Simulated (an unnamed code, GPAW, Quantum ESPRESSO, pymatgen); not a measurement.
# HfV2: relaxed cells against the measured structure, part 2 of 2

The experiment: a structure determination of HfV2 (Journal of the Less-Common Metals 15 13 1968; from the Crystallography Open Database) gives coordinates of symmetry Fd-3m and, in the standard setting, a = 7.3980 Å; the temperature isn't stated. Of 2 other database entries left by a screen for date, conditions and known doubts (one for each paper, copies merged, outliers from papers on other subjects dropped), 2 agree within 0.3 % on the edges; their volumes differ by -0.5 to +0.6 %. The runs start from another database entry of the same phase, one of these (a = 7.3870 Å). The calculations give a static lattice, without the thermal and zero-point expansion that the measured cell holds, so a cell somewhat smaller than measured can be the better one. How near does each level of theory come, and at what cost?

Plane-wave DFT relaxations.

So far, conv a (Å): step 2 (PBEsol, the base run) 7.22; step 3 (LDA) 7.14.

### 5. r2SCAN

Level of this step: DFT, r2SCAN, plane waves, PAW files of the set soft_1, scalar-relativistic, ferromagnetic start, cell and ions relaxed at zero pressure, no thermal or zero-point expansion; PAW set soft_1 (unnamed code).

The meta-GGA r2SCAN adds the kinetic-energy density and is more flexible than a GGA; it wants a higher cutoff. The cutoff is 500 eV.

Input file input.yaml:

```yaml
crystal:
  lattice:
    - [0.0, 3.6935, 3.6935]
    - [3.6935, 0.0, 3.6935]
    - [3.6935, 3.6935, 0.0]
  atoms:
    - { symbol: Hf, position: [0.0, 0.0, 0.0] }
    - { symbol: Hf, position: [0.25, 0.25, 0.25] }
    - { symbol: V, position: [0.625, 0.625, 0.625], spin: 2.0 }
    - { symbol: V, position: [0.125, 0.625, 0.625], spin: 2.0 }
    - { symbol: V, position: [0.625, 0.625, 0.125], spin: 2.0 }
    - { symbol: V, position: [0.625, 0.125, 0.625], spin: 2.0 }
magnetization:
  spin_polarized: true
kpoints:
  mp_grid: { grid: [8, 8, 8] }
scf:
  occupations: { method: fermi_dirac, width: 0.05 }
hamiltonian:
  xc: r2scan
  pseudopotentials: { kind: paw, paw: { folder: soft_1 } }
relax:
  f_tol: 0.01
  max_steps: 60
  cell: { stress_tol: 0.02 }
output:
  forces: true
  stress: true
```

The run is started by

```
dft run input.yaml --threads 4 --pin off --max-ram 10240MiB --backend cpu --events-out ev --progress --plain --runs-dir out
```

Numbers of over 12 decimals in the logs are rounded to 6 here.

The log of the run:

```text
[...]
Crystal: 6 atoms, lattice volume = 100.773 Å³
Basis set: ecut = 500 eV, 2637 PW (Γ), exchange–correlation on 160×160×160 points (64 copies of the dense FFT grid, shifted against one another)
Bands: 68, of which v1, the nominal top of the filled ones, is band 52 counted from 1 (51 counted from 0)
Symmetry: 48 space group operations
[...]
cell:  # Å, volume = 100.6886 Å³
    - [0, 3.692468, 3.692468]
    - [3.692468, 0, 3.692468]
    - [3.692468, 3.692468, 0]
  atoms:
    - { symbol: Hf, position: [0, 0, 0] }
    - { symbol: Hf, position: [0.25, 0.25, 0.25] }
    - { symbol: V, position: [0.625, 0.625, 0.625] }
    - { symbol: V, position: [0.125, 0.625, 0.625] }
    - { symbol: V, position: [0.625, 0.625, 0.125] }
    - { symbol: V, position: [0.625, 0.125, 0.625] }
[key lines of the parts left out:]
SCF converged after 13 iterations
Magnetization: 3.6780 μB (53.8390 up, 50.1610 down)
Free energy (F): -43135.567383 eV
Fermi energy:    16.559813 eV
P = ⅓ Tr σ = -0.0002 GPa (-0.002 kbar)
```

Elapsed: 71 s, on 4 threads of Arm Neoverse V1, shared host; peak memory 1 GiB.

The PAW files were generated with PBE; the program regenerates their frozen core for this functional.

Conventional cell: a = 7.3849 Å (-0.18 %); volume 16.781 Å³ an atom; total moment 3.68 μB a primitive cell.

r2SCAN: volume error -0.5 %, against -7.1 % for PBEsol; the edges move by 2.29 % at most. The moment changes too, from 0.00 to 3.68 μB, and moment and volume are coupled.

### 6. LDA (GPAW)

Another program, GPAW, with other potentials tests how much of the LDA result belongs to the implementation.

An ASE script drives it: GPAW 26.7.0, plane waves to 700 eV, k-mesh 8×8×8, Fermi–Dirac 0.05 eV, symmetry fixed, BFGS on atoms and cell to 0.01 eV/Å.

The run is started by

```
OMP_NUM_THREADS=1 mpirun -n 4 gpaw python run.py > run.log
```

The log of the run:

```text
Step     Time          Energy          fmax
BFGS:    0 --:--:--      -54.322012        1.445943
BFGS:    1 --:--:--      -54.407352        1.309261
BFGS:    2 --:--:--      -54.764985        0.149390
BFGS:    3 --:--:--      -54.769159        0.012994
BFGS:    4 --:--:--      -54.769188        0.000130
converged: True
cell: [ 5.05226  5.05226  5.05226 60.      60.      60.     ]
pressure (GPa): -0.001
```

Conventional cell: a = 7.1450 Å (-3.42 %); volume 15.198 Å³ an atom; the starting moments died out.

LDA (GPAW): volume error -9.9 %, against -10.3 % for LDA; the edges move by 0.13 % at most.

### 7. r2SCAN+rVV10

A dispersion term is added to r2SCAN, to see how much it pulls the cell in. rVV10 is a nonlocal functional of the density, not a sum over atom pairs. The cutoff is 500 eV.

input.yaml: that of step 5 with these lines changed.

```diff
@@ -21,2 +21,3 @@
   pseudopotentials: { kind: paw, paw: { folder: soft_1 } }
+  dispersion: rvv10
 relax:
```

The run is started by

```
dft run input.yaml --threads 4 --pin off --max-ram 10240MiB --backend cpu --events-out ev --progress --plain --runs-dir out
```

The log of the run:

```text
[...]
Crystal: 6 atoms, lattice volume = 100.773 Å³
Basis set: ecut = 500 eV, 2637 PW (Γ), exchange–correlation on 180×180×180 points (64 copies of the dense FFT grid, shifted against one another)
Bands: 68, of which v1, the nominal top of the filled ones, is band 52 counted from 1 (51 counted from 0)
Symmetry: 48 space group operations
[...]
cell:  # Å, volume = 99.6671 Å³
    - [0, 3.679939, 3.679939]
    - [3.679939, 0, 3.679939]
    - [3.679939, 3.679939, 0]
  atoms:
    - { symbol: Hf, position: [0, 0, 0] }
    - { symbol: Hf, position: [0.25, 0.25, 0.25] }
    - { symbol: V, position: [0.625, 0.625, 0.625] }
    - { symbol: V, position: [0.125, 0.625, 0.625] }
    - { symbol: V, position: [0.625, 0.625, 0.125] }
    - { symbol: V, position: [0.625, 0.125, 0.625] }
[key lines of the parts left out:]
SCF converged after 13 iterations
Magnetization: 3.6201 μB (53.8101 up, 50.1899 down)
Free energy (F): -43126.995902 eV
Fermi energy:    16.732452 eV
P = ⅓ Tr σ = -0.0029 GPa (-0.029 kbar)
```

Elapsed: 100 s, on 4 threads; peak memory 1.2 GiB.

Conventional cell: a = 7.3599 Å (-0.52 %); volume 16.611 Å³ an atom; total moment 3.62 μB a primitive cell.

r2SCAN+rVV10: volume error -1.5 %, against -0.5 % for r2SCAN; the edges move by 0.34 % at most.

### 8. PBEsol-D3(BJ)

A dispersion term is added to PBEsol, to see how much it pulls the cell in.

input.yaml: that of step 7 with these lines changed.

```diff
@@ -19,5 +19,5 @@
 hamiltonian:
-  xc: r2scan
-  pseudopotentials: { kind: paw, paw: { folder: soft_1 } }
-  dispersion: rvv10
+  xc: pbesol
+  pseudopotentials: { kind: paw, paw: { folder: soft_1 }, xc_functional: pbe }
+  dispersion: d3bj
 relax:
```

The log of the run:

```text
[...]
Crystal: 6 atoms, lattice volume = 100.773 Å³
Basis set: ecut = 420 eV, 1989 PW (Γ), exchange–correlation on 72×72×72 points (8 copies of the dense FFT grid, shifted against one another)
Bands: 68, of which v1, the nominal top of the filled ones, is band 52 counted from 1 (51 counted from 0)
Symmetry: 48 space group operations
[...]
cell:  # Å, volume = 90.2647 Å³
    - [0, 3.560378, 3.560378]
    - [3.560378, 0, 3.560378]
    - [3.560378, 3.560378, 0]
  atoms:
    - { symbol: Hf, position: [0, 0, 0] }
    - { symbol: Hf, position: [0.25, 0.25, 0.25] }
    - { symbol: V, position: [0.625, 0.625, 0.625] }
    - { symbol: V, position: [0.125000, 0.625, 0.625] }
    - { symbol: V, position: [0.625, 0.625, 0.125000] }
    - { symbol: V, position: [0.625, 0.125000, 0.625] }
[key lines of the parts left out:]
SCF converged after 12 iterations
Magnetization: 0.0000 μB (52.0000 up, 52.0000 down)
Free energy (F): -42742.432423 eV
Fermi energy:    18.538351 eV
P = ⅓ Tr σ = -0.0155 GPa (-0.155 kbar)
```

Run time: 65 s. Hardware: 4 threads; peak memory 0.7 GiB.

Conventional cell: a = 7.1208 Å (-3.75 %); volume 15.044 Å³ an atom; the starting moments died out.

PBEsol-D3(BJ): volume error -10.8 %, against -7.1 % for PBEsol; the edges move by 1.37 % at most.

### 9. Side by side

```
          run  Δa (%)  ΔV (%)  wall time
       PBEsol   -2.41    -7.1       83 s
          LDA   -3.55   -10.3       71 s
       r2SCAN   -0.18    -0.5       71 s
   LDA (GPAW)   -3.42    -9.9          –
 r2SCAN+rVV10   -0.52    -1.5      100 s
PBEsol-D3(BJ)   -3.75   -10.8       65 s
```

The unnamed code times are on 4 threads of Arm Neoverse V1, shared host.

### 10. Results

| Property | Result |
| --- | --- |
| measured volume | 16.871 Å³ an atom |
| range over the levels shown, base settings | -10.8 to -0.5 % |
| a, r2SCAN | 7.3849 Å (measured 7.3980 Å) |

**Reading.** Among the levels shown here at base settings, second runs of a level in another program or with other potentials apart, nearest the measured volume is r2SCAN (-0.5 %) and furthest PBEsol-D3(BJ) (-10.8 %). Thermal and zero-point motion add to the measured volume, from a few tenths of a percent in stiff or open networks to a few percent in soft salts, soft metals and crystals of the lightest elements, and a static lattice lacks it, so the fair target lies somewhat below the measured value, by an amount that wasn't calculated. The other entries differ from the reference by up to 0.6 % in volume. The order among levels that lie close together is therefore not settled, and convergence was looked at for the base level at most. PBEsol adds 3.2 points of volume to LDA, and both lie below the measurement. Dispersion changes the volume by -1.0 points in r2SCAN+rVV10 and -3.8 points in PBEsol-D3(BJ). Pairwise terms ignore metallic screening; in a metal they tend to overbind, and a gain from them may be a cancelling of errors. LDA (GPAW) lands +0.4 points from the LDA run in the unnamed code; its own cutoff and mesh weren't tested. All magnetic runs start ferromagnetic and no other order was tried. Where the real compound is an antiferromagnet or a paramagnet, as most 3d oxides, halides and chalcogenides are, the errors mix the functional with the wrong order and are no fair test of it. No run shown here has spin-orbit coupling, which can matter for elements this heavy. Among the unnamed-code levels shown, wall times run from 65 s (PBEsol-D3(BJ)) to 100 s (r2SCAN+rVV10); they depend on the number of relaxation steps and on a shared host as well as on the functional. The series held 18 more runs that this account leaves out, of which 6 used unsound settings on purpose. A further level at base settings is among them, so «nearest», «furthest» and the ranges hold for the levels shown alone.

[Logs are printed without paths, hosts, clocks, repeated set-up lines and the standing remarks that a program may print on its own settings, such as how far it seeks lower states.]

[Hosts, paths, dates, database ids (printed as entryN), source tags and the programs' standing remarks are cut or masked in the printed files.]

[Quantum ESPRESSO's closing line is left out.]

[This study's Quantum ESPRESSO runs used version 7.5.]
